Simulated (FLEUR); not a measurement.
# Magnetic state of HoP from several starts

Wanted: the moments of HoP and the energy of each order that was tried.

Method: PBE with U = 6 eV on Ho f; all-electron FLAPW, Dirac cores, scalar-relativistic bands, in FLEUR MaX-R8.1.

### 1. The starting structure

It takes space group Fm-3m (No. 225, cubic). Conventional cell: a = 5.620 Å, b = 5.620 Å, c = 5.620 Å, α = 90.00°, β = 90.00°, γ = 90.00°. Ho has 6 P at 2.81 Å nearest. P has 6 Ho at 2.81 Å nearest. Farther neighbours are not listed.

Structure file:

```xyz
2
Lattice="0.0000 2.8100 2.8100 2.8100 0.0000 2.8100 2.8100 2.8100 0.0000" Properties=species:S:1:pos:R:3 pbc="T T T"
Ho    0.0000    0.0000    0.0000
P     2.8100    2.8100    2.8100
```

### 2. Order 1, typed as ferro +

The parallel start comes first: it shows whether parallel moments hold. A Hubbard U acts on the open shell, since semilocal functionals spread its electrons too much.

The file n_mmp_mat seeds the f occupations with whole cubic orbitals by Hund's first rule, so that the U acts from the first pass. inpgen writes inp.xml from crystal.txt; cutoffs, mixing, functional, smearing and local orbitals are then set in the file. The k list default-1 (kpts.xml, not shown) is a Γ-centred 8×8×8 mesh; where the ranks do not divide the number of points, some are split in two of half the weight.

Input file inp.xml:

```
<?xml version="1.0" encoding="UTF-8" standalone="no"?>
<fleurInput fleurInputVersion="0.39">
   <comment>
      HoP
   </comment>
   <calculationSetup>
      <cutoffs Kmax="3.68" Gmax="11.0" GmaxXC="11.0" numbands="0"/>
      <scfLoop itmax="130" minDistance="0.0001" maxIterBroyd="15" imix="Anderson" alpha="0.05" precondParam="0.0" spinf="2.0" sdNocoIR="T"/>
      <coreElectrons ctail="T" frcor="F" kcrel="0" coretail_lmax="0"/>
      <xcFunctional name="pbe" relativisticCorrections="F"/>
      <magnetism jspins="2"/>
      <soc l_soc="F" theta="0.0" phi="0.0" spav="F"/>
      <expertModes spex="0" secvar="F"/>
      <geometryOptimization l_f="F" forcealpha="1.0" forcemix="BFGS" epsdisp="0.00001" epsforce="0.00001"/>
      <ldaU l_linMix="F" mixParam="0.05" spinf="1.0"/>
   </calculationSetup>
   <cell>
      <bzIntegration valenceElectrons="26.0" mode="hist" fermiSmearingEnergy="0.00110248">
         <kPointListSelection listName="default-1"/>
         <xi:include xmlns:xi="http://www.w3.org/2001/XInclude" href="kpts.xml"> </xi:include>
      </bzIntegration>
      <xi:include xmlns:xi="http://www.w3.org/2001/XInclude" href="sym.xml"> </xi:include>
      <bulkLattice scale="1.0">
         <bravaisMatrix>
            <row-1>    0.0000000000000000     5.3101304101259998     5.3101304101259998</row-1>
            <row-2>    5.3101304101259998     0.0000000000000000     5.3101304101259998</row-2>
            <row-3>    5.3101304101259998     5.3101304101259998     0.0000000000000000</row-3>
         </bravaisMatrix>
      </bulkLattice>
   </cell>
   <atomSpecies>
      <species name="Holmium (H4.000" element="Ho" atomicNumber="67">
         <mtSphere radius="2.8" gridPoints="925" logIncrement="0.014"/>
         <atomicCutoffs lmax="10" lnonsphr="8"/>
         <electronConfig flipSpins="F">
            <coreConfig>(1s1/2) (2s1/2) (2p1/2) (2p3/2) (3s1/2) (3p1/2) (3p3/2) (4s1/2) (3d3/2) (3d5/2) (4p1/2) (4p3/2) (4d3/2) (4d5/2)</coreConfig>
            <valenceConfig>(5s1/2) (5p1/2) (5p3/2) (6s1/2) (4f5/2) (4f7/2)</valenceConfig>
            <stateOccupation state="(4f5/2)" spinUp="3.0" spinDown="1.7142857142857"/>
            <stateOccupation state="(4f7/2)" spinUp="4.0" spinDown="2.2857142857143"/>
         </electronConfig>
         <energyParameters s="6" p="6" d="5" f="4"/>
         <ldaU l="3" U="6.0" J="0.0" l_amf="F"/>
         <lo type="SCLO" l="0" n="5" eDeriv="0"/>
         <lo type="SCLO" l="1" n="5" eDeriv="0"/>
      </species>
      <species name="Phosphorous (P)" element="P" atomicNumber="15">
         <mtSphere radius="2.04" gridPoints="675" logIncrement="0.017"/>
         <atomicCutoffs lmax="8" lnonsphr="6"/>
         <electronConfig flipSpins="F">
            <coreConfig>(1s1/2) (2s1/2) (2p1/2) (2p3/2)</coreConfig>
            <valenceConfig>(3s1/2) (3p1/2) (3p3/2)</valenceConfig>
            <stateOccupation state="(3p1/2)" spinUp="0.500000" spinDown="0.500000"/>
            <stateOccupation state="(3p3/2)" spinUp="1.000000" spinDown="1.000000"/>
         </electronConfig>
         <energyParameters s="3" p="3" d="3" f="4"/>
      </species>
   </atomSpecies>
   <atomGroups>
      <atomGroup species="Holmium (H4.000">
         <relPos label="                   1">.0000000000 .0000000000 .0000000000</relPos>
         <force calculate="T" relaxXYZ="TTT"/>
      </atomGroup>
      <atomGroup species="Phosphorous (P)">
         <relPos label="                   2">1.000/2.000 1.000/2.000 1.000/2.000</relPos>
         <force calculate="T" relaxXYZ="TTT"/>
      </atomGroup>
   </atomGroups>
   <output dos="F" band="F" slice="F">
      <bandDOS minEnergy="-.5*Htr" maxEnergy="0.5*Htr" sigma="0.015" storeEVData="T"/>
      <plotting iplot="0" polar="F">
         <plot TwoD="T" vec1="  1.0  0.0  0.0" vec2="  0.0  1.0  0.0" vec3="  0.0  0.0  1.0" zero="  0.0  0.0  0.0" file="plot"/>
      </plotting>
      <moessbauerParams electricFieldGradient="F" isomerShift="F" coreHyperfine="F" valenceHyperfine="F"/>
   </output>
</fleurInput>
```

Input file crystal.txt:

```
HoP
&input film=F cartesian=F /
0.00000000000  2.81000000000  2.81000000000
2.81000000000  0.00000000000  2.81000000000
2.81000000000  2.81000000000  0.00000000000
1.8897261246
1.0 1.0 1.0

2
67 0.00000000000  0.00000000000  0.00000000000 : 4.000
15 0.50000000000  0.50000000000  0.50000000000

&kpt div1=8 div2=8 div3=8 gamma=T /
```

On the command line:

```bash
> OMP_NUM_THREADS=1 inpgen -f crystal.txt > inpgen.log  # inp.xml is then edited as shown
> OMP_NUM_THREADS=1 mpirun -n 4 fleur_MPI > fleur.log
```

Output:

```text
Welcome to FLEUR        (www.flapw.de)
      MaX-Release 8.1          (www.max-centre.eu)

 ========== k-point set info ==========
 Selected k-point list: default-1
 k-point list type: mesh
 0 x 0 x 0
 Number of k points: 32

 ------------Calculation Setup---------------------------
 Number of MPI-tasks      :            4
 Number of PE/node        :            4
 Number of OMP-threads    :            1
 k-points in parallel     :            4
 pe's per k-point         :            1
 No of k-point loops      :            8
 Eigenvalue solver        :       lapack
 Number of basis functions:          277
 Approximate size of matrices (H+S) per k-point:         0.001 GB
 --------------------------------------------------------
 Iteration:     1   Distance:      56.11934766 me/bohr^3
 Iteration:     2   Distance:      49.33246272 me/bohr^3
 Iteration:     3   Distance:      47.17172435 me/bohr^3
 Iteration:     4   Distance:      59.38225523 me/bohr^3
 Iteration:     5   Distance:      28.85246854 me/bohr^3
 Iteration:     6   Distance:      20.32691149 me/bohr^3
 Iteration:     7   Distance:       4.82384765 me/bohr^3
 Iteration:     8   Distance:       4.52828502 me/bohr^3
 Iteration:     9   Distance:       3.61743538 me/bohr^3
 Iteration:    10   Distance:       3.05638922 me/bohr^3
 Iteration:    11   Distance:       2.68007549 me/bohr^3
 Iteration:    12   Distance:       1.98659184 me/bohr^3
 Iteration:    13   Distance:       1.95579684 me/bohr^3
 Iteration:    14   Distance:       1.84416537 me/bohr^3
 Iteration:    15   Distance:       1.80677967 me/bohr^3
 Iteration:    16   Distance:       1.75191479 me/bohr^3
 Iteration:    17   Distance:       1.29392254 me/bohr^3
 Iteration:    18   Distance:       0.39206541 me/bohr^3
 Iteration:    19   Distance:       0.36741605 me/bohr^3
 Iteration:    20   Distance:       0.03728701 me/bohr^3
 Iteration:    21   Distance:       0.04575585 me/bohr^3
 Iteration:    22   Distance:       0.00922322 me/bohr^3
 Iteration:    23   Distance:       0.00131935 me/bohr^3
 Iteration:    24   Distance:       0.00139975 me/bohr^3
 Iteration:    25   Distance:       0.00043434 me/bohr^3
 Iteration:    26   Distance:       0.00004436 me/bohr^3

 ********************************************************************
 Run finished successfully
 Stop message:
   all done
 ********************************************************************

--- out.xml (last complete iteration) ---
<iteration numberForCurrentRun="   26" overallNumber="   26">
         [... left out ...]
         <bandgap value="0.0422054736" units="eV"/>
         <sumValenceSingleParticleEnergies value="-4.8172046530" units="Htr"/>
         <FermiEnergy value="0.2856854579" units="Htr"/>
         <valenceDensity>
            <mtCharges spin="1">
               <mtCharge atomType="1" total="11.5948972" s="1.0979645" p="3.0471320" d="0.4524533" f="6.9922012"/>
               <mtCharge atomType="2" total="1.4549246" s="0.5632161" p="0.8798895" d="0.0107239" f="0.0008904"/>
            </mtCharges>
            <mtCharges spin="2">
               <mtCharge atomType="1" total="7.5835466" s="1.0938677" p="3.0377482" d="0.4080404" f="3.0386202"/>
               <mtCharge atomType="2" total="1.4861097" s="0.5669030" p="0.9086543" d="0.0095654" f="0.0008052"/>
            </mtCharges>
            <spinDependentCharge spin="1" total="14.9937771" interstitial="1.9439552" mtSpheres="13.0498218"/>
            <spinDependentCharge spin="2" total="11.0062229" interstitial="1.9365666" mtSpheres="9.0696563"/>
            <totalCharge value="26.0000000000"/>
         </valenceDensity>
         [... left out ...]
         <allElectronCharges>
            <spinDependentCharge spin="1" total="42.9937771" interstitial="1.9443546" mtSpheres="41.0494224"/>
            <spinDependentCharge spin="2" total="39.0062229" interstitial="1.9369669" mtSpheres="37.0692560"/>
            <totalCharge value="81.9999999875"/>
         </allElectronCharges>
         <magneticMomentsInMTSpheres units="muBohr">
            <globalMagMoment atomType="1" vec="0.00000   0.00000   4.01135"/>
            <localMagMoment atomType="1" vec="0.00000   0.00000   4.01135"/>
            <globalMagMoment atomType="2" vec="0.00000   0.00000  -0.03118"/>
            <localMagMoment atomType="2" vec="0.00000   0.00000  -0.03118"/>
         </magneticMomentsInMTSpheres>
         <moessbauerParams unitsHFF="kG" unitsIS="e/bohr^3" unitsEFG="Htr/bohr^2">
         </moessbauerParams>
         <totalEnergy value="   -12970.7629999639" units="Htr">
            <sumOfEigenvalues value="    -7941.4803044077">
               <coreElectrons value="-7936.6630997547"/>
               <valenceElectrons value="-4.8172046530"/>
            </sumOfEigenvalues>
            <densityCoulombPotentialIntegral value="-21795.4674089083"/>
            <densityEffectivePotentialIntegral value="-22180.9432478689"/>
            <chargeDenXCDenIntegral value="-295.0982823226"/>
            <FockExchangeEnergyValence value="0.0000000000"/>
            <FockExchangeEnergyCore value="0.0000000000"/>
            <atomTypeDependentContributions atomType="1">
               <electronNucleiInteractionDifferentMTs value="15575.9228342879"/>
               <MadelungTerm value="-30.6309775292"/>
            </atomTypeDependentContributions>
            <atomTypeDependentContributions atomType="2">
               <electronNucleiInteractionDifferentMTs value="402.9675691742"/>
               <MadelungTerm value="-8.9707809187"/>
            </atomTypeDependentContributions>
            <dftUCorrection value="-1.0982052617"/>
            <tkbTimesEntropy value="0.0000257652"/>
            <freeEnergy value="-12970.7630257291"/>
            <extrapolationTo0K value="-12970.7630128465"/>
         </totalEnergy>
         <ldaUDensityMatrix>
            <densityMatrixFor spin="1" atomType="1" uIndex="1" l="3" U="6.00000000" J="0.00000000">
               (+0.99964,+0.00000) (+0.00000,+0.00000) (+0.00000,+0.00000) (+0.00000,+0.00000) (+0.00160,+0.00000) (+0.00000,+0.00000) (+0.00000,+0.00000)
               (+0.00000,+0.00000) (+0.99721,+0.00000) (+0.00000,+0.00000) (+0.00000,+0.00000) (+0.00000,+0.00000) (+0.00036,+0.00000) (+0.00000,+0.00000)
               (+0.00000,+0.00000) (+0.00000,+0.00000) (+0.99881,+0.00000) (+0.00000,+0.00000) (+0.00000,+0.00000) (+0.00000,+0.00000) (+0.00160,+0.00000)
               (+0.00000,+0.00000) (+0.00000,+0.00000) (+0.00000,+0.00000) (+1.00088,+0.00000) (+0.00000,+0.00000) (+0.00000,+0.00000) (+0.00000,+0.00000)
               (+0.00160,+0.00000) (+0.00000,+0.00000) (+0.00000,+0.00000) (+0.00000,+0.00000) (+0.99881,+0.00000) (+0.00000,+0.00000) (+0.00000,+0.00000)
               (+0.00000,+0.00000) (+0.00036,+0.00000) (+0.00000,+0.00000) (+0.00000,+0.00000) (+0.00000,+0.00000) (+0.99721,+0.00000) (+0.00000,+0.00000)
               (+0.00000,+0.00000) (+0.00000,+0.00000) (+0.00160,+0.00000) (+0.00000,+0.00000) (+0.00000,+0.00000) (+0.00000,+0.00000) (+0.99964,+0.00000)
            </densityMatrixFor>
            <densityMatrixFor spin="2" atomType="1" uIndex="1" l="3" U="6.00000000" J="0.00000000">
               (+0.38391,+0.00000) (+0.00000,+0.00000) (+0.00000,+0.00000) (+0.00000,+0.00000) (-0.47411,+0.00000) (+0.00000,+0.00000) (+0.00000,+0.00000)
               (+0.00000,+0.00000) (+0.49832,+0.00000) (+0.00000,+0.00000) (+0.00000,+0.00000) (+0.00000,+0.00000) (+0.49766,+0.00000) (+0.00000,+0.00000)
               (+0.00000,+0.00000) (+0.00000,+0.00000) (+0.62874,+0.00000) (+0.00000,+0.00000) (+0.00000,+0.00000) (+0.00000,+0.00000) (-0.47411,+0.00000)
               (+0.00000,+0.00000) (+0.00000,+0.00000) (+0.00000,+0.00000) (+0.01667,+0.00000) (+0.00000,+0.00000) (+0.00000,+0.00000) (+0.00000,+0.00000)
               (-0.47411,+0.00000) (+0.00000,+0.00000) (+0.00000,+0.00000) (+0.00000,+0.00000) (+0.62874,+0.00000) (+0.00000,+0.00000) (+0.00000,+0.00000)
               (+0.00000,+0.00000) (+0.49766,+0.00000) (+0.00000,+0.00000) (+0.00000,+0.00000) (+0.00000,+0.00000) (+0.49832,+0.00000) (+0.00000,+0.00000)
               (+0.00000,+0.00000) (+0.00000,+0.00000) (-0.47411,+0.00000) (+0.00000,+0.00000) (+0.00000,+0.00000) (+0.00000,+0.00000) (+0.38391,+0.00000)
            </densityMatrixFor>
         </ldaUDensityMatrix>
         <ldaUDensityMatrixConvergence>
            <distance spin="1" distance="0.000000"/>
            <distance spin="2" distance="0.000000"/>
         </ldaUDensityMatrixConvergence>
         <densityConvergence units="me/bohr^3">
            <chargeDensity spin="1" distance="0.0000215633"/>
            <chargeDensity spin="2" distance="0.0000348767"/>
            <overallChargeDensity distance="0.0000373478"/>
            <spinDensity distance="0.0000443606"/>
         </densityConvergence>
      </iteration>
```

It took 24 s on 4 MPI ranks of Intel Xeon Platinum 8375C at 2.90GHz (Ice Lake), shared host; peak memory 0.27 GiB; 96 s of CPU time.

Read from the output:

* free energy: -352952.4426 eV
* program's band gap on this mesh (in a metal only a level spacing): 0.04221 eV
* magnetization: 3.988 μB
* final state: ferromagnetic
* largest moment: 4.011 μB

After 26 cycles the largest moment stands at 4.01 μB.

(Part 1 of 3 ends here.)

[Logs and program files are shortened in this print: banners, set-up blocks, solver, clock and traceback lines can be left out without a mark of their own.]

[Logs are printed without paths, hosts, clocks, repeated set-up lines and the standing remarks that a program may print on its own settings, such as how far it seeks lower states.]

[Hosts, paths, dates, database ids (printed as entryN), source tags and the programs' standing remarks are cut or masked in the printed files.]

[Where a cell is said to come from a database of computed structures, the database is the Materials Project.]
